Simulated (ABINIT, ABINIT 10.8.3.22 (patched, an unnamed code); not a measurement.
# AlN (P6_3mc): G0W0 on several meshes in ABINIT

Aim: the GW shift of AlN (P6_3mc) against the k mesh.

Method: LDA and many-body steps on it, plane waves, in ABINIT 10.8.3.22 (patched build).

Report form: the programs' logs are mostly left out.

The database entry behind the starting cell differs from later determinations by our own check (inner coordinate u about 0.002 short), so it need not match the best structure at ambient conditions.

### Step 1. Set-up

It takes space group P6_3mc (No. 186, hexagonal). The conventional cell has a = 3.113 Å, b = 3.113 Å, c = 4.981 Å, α = 90.00°, β = 90.00°, γ = 120.00°. Al has 4 N at 1.89 Å nearest. Nearest to N lie 4 Al at 1.89 Å. Farther neighbours and most contacts between anions are not listed.

As a file:

```cif
data_structure
_symmetry_space_group_name_H-M 'P6_3mc'
_symmetry_Int_Tables_number 186
_cell_length_a 3.1130
_cell_length_b 3.1130
_cell_length_c 4.9810
_cell_angle_alpha 90.000
_cell_angle_beta 90.000
_cell_angle_gamma 120.000
_cell_volume 41.80
loop_
_atom_site_label
_atom_site_type_symbol
_atom_site_symmetry_multiplicity
_atom_site_Wyckoff_symbol
_atom_site_fract_x
_atom_site_fract_y
_atom_site_fract_z
_atom_site_occupancy
Al1 Al 2 b 0.33333 0.66667 0.00000 1
N1 N 2 b 0.33333 0.66667 0.38000 1
```

The cell and positions come from the Crystallography Open Database and are kept as given unless a step says otherwise.

### Step 2. Empty states on the mesh, 3×3×2 mesh, 144 bands

This step: ABINIT 10.8.3.22 (patched build); DFT, LDA, plane waves, norm-conserving pseudopotentials.

The sums over transitions need many empty states on a uniform mesh; this step solves for them.

Contents of run.abi:

```
acell 3*1.0 Angstrom
rprim 
  3.113000000011 -0.000000000003 0.000000000000
  -1.556500000003 2.695937081992 0.000000000000
  0.000000000000 0.000000000000 4.981000000000
ntypat 2
znucl 13 7
natom 4
typat 1 1 2 2
xred 
  0.333333333333 0.666666666667 0.000000000000
  0.666666666667 0.333333333333 0.500000000000
  0.333333333333 0.666666666667 0.380000000000
  0.666666666667 0.333333333333 0.880000000000
pp_dirpath "pseudos"
pseudos "Al.upf, N.upf"
ecut 36
ngkpt 3 3 2
nshiftk 1
shiftk 0 0 0
kptopt 1
chksymbreak 0
iscf -2
irdden 1
istwfk *1
nband 144
nbdbuf 12
tolwfr 1e-09
nstep 60
prtvol 0
indata_prefix "in"
outdata_prefix "out"
tmpdata_prefix "tmp"
```

Run with:

```sh
abinit run.abi > log
```

It took 62 s on 1 MPI rank of Arm Neoverse V2, shared host; peak memory 0.1 GiB.

Numbers from this step:

```
gap                                                           : 4.255 eV
k of the valence top                                          : 0, 0, 0
k of the conduction bottom                                    : 0, 0, 0
least direct gap                                              : 4.255 eV
k points computed                                             : 6
lowest point of the top converged band, above the valence top : 105.1091 eV
```

On this mesh the gap is 4.255 eV.

The density comes from a self-consistent run that is not shown.

### Step 3. Screening, 3×3×2 mesh, 58 bands, screening to 141.5 eV

The RPA dielectric matrix is built and inverted for each q.

This step: RPA screening on LDA, plane waves, norm-conserving pseudopotentials.

run.abi: that of step 2 with these lines changed.

```diff
@@ -22,10 +22,11 @@
 chksymbreak 0
-iscf -2
-irdden 1
 istwfk *1
-nband 144
-nbdbuf 12
-tolwfr 1e-09
-nstep 60
-prtvol 0
+occopt 1
+irdwfk 1
+optdriver 3
+nband 58
+ecuteps 5.2
+inclvkb 2
+awtr 1
+symchi 1
 indata_prefix "in"
```

Run with:

```sh
abinit run.abi > log
```

It took 8.5 s on 1 MPI rank; peak memory 0.15 GiB.

Numbers from this step:

```yaml
eps_infinity_with_local_fields_on_this_mesh_along_the_program_s_q_direction: 5.048
the_same_without_local_fields: 5.521
plasma_frequency: 22.97 eV
plane_waves_in_the_screening_matrix: 147
```

Local fields lower ε∞ by 9 %. On a Γ-centred mesh this coarse the value itself is usually too large, while a short band sum pulls it down.

### Step 4. 3×3×2

The self-energy is evaluated for the states that the input lists, and the levels follow from it, in one-shot runs by the linearised quasiparticle equation.

This step: G0W0 on LDA, plane waves, norm-conserving pseudopotentials.

run.abi: that of step 3 with these lines changed.

```diff
@@ -25,8 +25,15 @@
 irdwfk 1
-optdriver 3
+optdriver 4
 nband 58
+gwcalctyp 0
+ecutsigx 36
+symsigma 1
+nkptgw 1
+kptgw 
+  0.0000000000 0.0000000000 0.0000000000
+bdgw 
+  6 10
 ecuteps 5.2
-inclvkb 2
-awtr 1
-symchi 1
+irdscr 1
+ppmodel 1
 indata_prefix "in"
```

Run with:

```sh
abinit run.abi > log
```

It took 3.3 s on 1 MPI rank; peak memory 0.16 GiB.

This step gave:

| Property | Result |
| --- | --- |
| G0W0 gap on the points computed | 5.594 eV |
| starting gap on the mesh | 4.255 eV |
| k of the valence top | 0, 0, 0 |
| k of the conduction bottom | 0, 0, 0 |
| Z at the valence top | 0.793 |
| Z at the conduction bottom | 0.818 |
| least direct G0W0 gap on the computed points | 5.594 eV |

The gap on the mesh goes from 4.26 eV to 5.59 eV, a correction of +1.34 eV.

### Step 5. Empty states on the mesh, 6×6×4 mesh, 62 bands

This step: DFT, LDA, plane waves, norm-conserving pseudopotentials.

run.abi: that of step 4 with these lines changed.

```diff
@@ -17,3 +17,3 @@
 ecut 36
-ngkpt 3 3 2
+ngkpt 6 6 4
 nshiftk 1
@@ -22,18 +22,10 @@
 chksymbreak 0
+iscf -2
+irdden 1
 istwfk *1
-occopt 1
-irdwfk 1
-optdriver 4
-nband 58
-gwcalctyp 0
-ecutsigx 36
-symsigma 1
-nkptgw 1
-kptgw 
-  0.0000000000 0.0000000000 0.0000000000
-bdgw 
-  6 10
-ecuteps 5.2
-irdscr 1
-ppmodel 1
+nband 62
+nbdbuf 4
+tolwfr 1e-09
+nstep 60
+prtvol 0
 indata_prefix "in"
```

Run with:

```sh
abinit run.abi > log
```

Run time: 66 s. Hardware: 1 MPI rank; peak memory 0.11 GiB.

This step gave:

| Property | Result |
| --- | --- |
| gap | 4.255 eV |
| k of the valence top | 0, 0, 0 |
| k of the conduction bottom | 0, 0, 0 |
| least direct gap | 4.255 eV |
| k points computed | 21 |
| lowest point of the top converged band, above the valence top | 53.3648 eV |

On this mesh the gap is 4.255 eV.

### Step 6. Screening, 6×6×4 mesh, 58 bands, screening to 141.5 eV

This step: RPA screening on LDA, plane waves, norm-conserving pseudopotentials.

run.abi: that of step 5 with these lines changed.

```diff
@@ -22,10 +22,11 @@
 chksymbreak 0
-iscf -2
-irdden 1
 istwfk *1
-nband 62
-nbdbuf 4
-tolwfr 1e-09
-nstep 60
-prtvol 0
+occopt 1
+irdwfk 1
+optdriver 3
+nband 58
+ecuteps 5.2
+inclvkb 2
+awtr 1
+symchi 1
 indata_prefix "in"
```

Run with:

```sh
abinit run.abi > log
```

Elapsed: 1.9 min, on 1 MPI rank; peak memory 0.39 GiB.

Numbers from this step:

```
ε∞ with local fields, on this mesh, along the program's q direction : 4.297
the same without local fields                                       : 4.714
plasma frequency                                                    : 22.97 eV
plane waves in the screening matrix                                 : 147
```

### Step 7. 6×6×4

This step: G0W0 on LDA, plane waves, norm-conserving pseudopotentials.

run.abi: that of step 6 with these lines changed.

```diff
@@ -25,8 +25,15 @@
 irdwfk 1
-optdriver 3
+optdriver 4
 nband 58
+gwcalctyp 0
+ecutsigx 36
+symsigma 1
+nkptgw 1
+kptgw 
+  0.0000000000 0.0000000000 0.0000000000
+bdgw 
+  6 10
 ecuteps 5.2
-inclvkb 2
-awtr 1
-symchi 1
+irdscr 1
+ppmodel 1
 indata_prefix "in"
```

Run with:

```sh
abinit run.abi > log
```

Run time: 7.7 s. Hardware: 1 MPI rank; peak memory 0.41 GiB.

This step gave:

| Property | Result |
| --- | --- |
| G0W0 gap on the points computed | 5.684 eV |
| starting gap on the mesh | 4.255 eV |
| k of the valence top | 0, 0, 0 |
| k of the conduction bottom | 0, 0, 0 |
| Z at the valence top | 0.79 |
| Z at the conduction bottom | 0.819 |
| least direct G0W0 gap on the computed points | 5.684 eV |

Against G0W0 in ABINIT (3×3×2 mesh, 58 bands, screening to 141.5 eV, Godby-Needs plasmon pole), the gap moves by +0.090 eV.

### Step 8. The runs together

Times are wall times on 1 MPI rank of Arm Neoverse V2, shared host, good to a factor of about two. A run's time includes the screening step that it read.

```csv
run,mesh,bands,screening cutoff (eV),DFT gap (eV),gap on the mesh (eV),direct (eV),ε∞ used,time
3×3×2,3×3×2,58,141.5,4.255,5.594,5.594,5.05,12 s
6×6×4,6×6×4,58,141.5,4.255,5.684,5.684,4.30,2.1 min
```

### Step 9. What came out

* 3×3×2: 5.594 eV
* 6×6×4: 5.684 eV
* known limits: not at the basis limit; coarse k mesh

6×6×4: +0.090 eV against 3×3×2. Bands and cutoff are finite, so the gap is not at the basis limit. The miss can reach some tenths of an eV and take either sign; the mesh is an error of its own. In the G0W0 runs levels were corrected at 1 k point alone, so a gap called «on the mesh» is the least over those, and an edge elsewhere would be missed. The 3×3×2 mesh is coarse for this cell, which bears on the long-range parts of exchange and screening.

[Paths, hosts, dates, memory and timing lines, banners, echoed tables and standing remarks are left out of the program output.]

[Logs are printed without paths, hosts, clocks, repeated set-up lines and the standing remarks that a program may print on its own settings, such as how far it seeks lower states.]

[Runs of the session that timed out or met a known fault of the program may be left out.]

[Hosts, paths, dates, database ids (printed as entryN), source tags and the programs' standing remarks are cut or masked in the printed files.]

[G0W0 gaps are taken among the corrected bands and points alone; a level outside them can change the order at an edge.]

[Where the unnamed code stands beside ABINIT at settings called matched, ABINIT's density can come from a denser mesh and the files from another edition; pairs whose starting gaps differed by over 0.03 eV were left out, so agreement reads better than it is.]
